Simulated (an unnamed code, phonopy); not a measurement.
Records of electronic-structure calculations.

### Grüneisen parameters and expansion of TiCo (Pm-3m)

The structure is cubic, space group Pm-3m (No. 221). Conventional cell: a = 2.985 Å, b = 2.985 Å, c = 2.985 Å, α = 90.00°, β = 90.00°, γ = 90.00°. Ti has 8 Co at 2.59 Å nearest. Nearest to Co lie 8 Ti at 2.59 Å. Farther neighbours are not listed.

```xyz
2
Lattice="2.9855 0.0000 0.0000 0.0000 2.9855 0.0000 0.0000 0.0000 2.9855" Properties=species:S:1:pos:R:3 pbc="T T T"
Ti    0.0000    0.0000    0.0000
Co    1.4927    1.4927    1.4927
```

- method: DFT PBE, scalar-relativistic, plane waves, PAW
- program: the unnamed code and phonopy 4.10.0
- settings of one run: cutoff 420 eV, 16×16×16 k-mesh, Gaussian occupations, smearing width 0.15 eV, collinear spin, search for lower states off, 4×4×4 q-mesh, PAW set soft 2, starting moments 0 1.07 μB
- cost: 14 runs, 57 min in all on 8 threads of Arm Neoverse V1, shared host (the runs of this entry)
- notes: The run is spin-polarised, with a total moment of 0.87 μB a cell (absolute 1.10). The program’s warnings: eigensolver not converged. The fit leaves out the electrons’ free energy, which adds to C_P and to the expansion of a metal at high temperature.
- volume expansion coefficient at 300 K: 23.12 1e-6/K
- isothermal bulk modulus at 300 K: 158.6 GPa
- C_P at 300 K: 23.43 J/mol-atom/K
- Grüneisen parameter at 300 K: 1.277
- mean mode Grüneisen parameter at 300 K: 1.22

Near room temperature TiCo expands by 23.1 × 10⁻⁶/K in volume by PBE, with C_P = 23.4 J/(mol K) per mole of atoms and B_T = 159 GPa. C_P at room temperature is 94 % of the classical 3R an atom.

[Logs are printed without paths, hosts, clocks, repeated set-up lines and the standing remarks that a program may print on its own settings, such as how far it seeks lower states.]

[Hosts, paths, dates, database ids (printed as entryN), source tags and the programs' standing remarks are cut or masked in the printed files.]

[A step with changed settings may run another functional than the one named; its input shows which.]

[Pressures of single members of a volume series are the stress at the run's cutoff; with an incomplete basis they can lie off −dE/dV of the same runs, and they are not shown converged.]
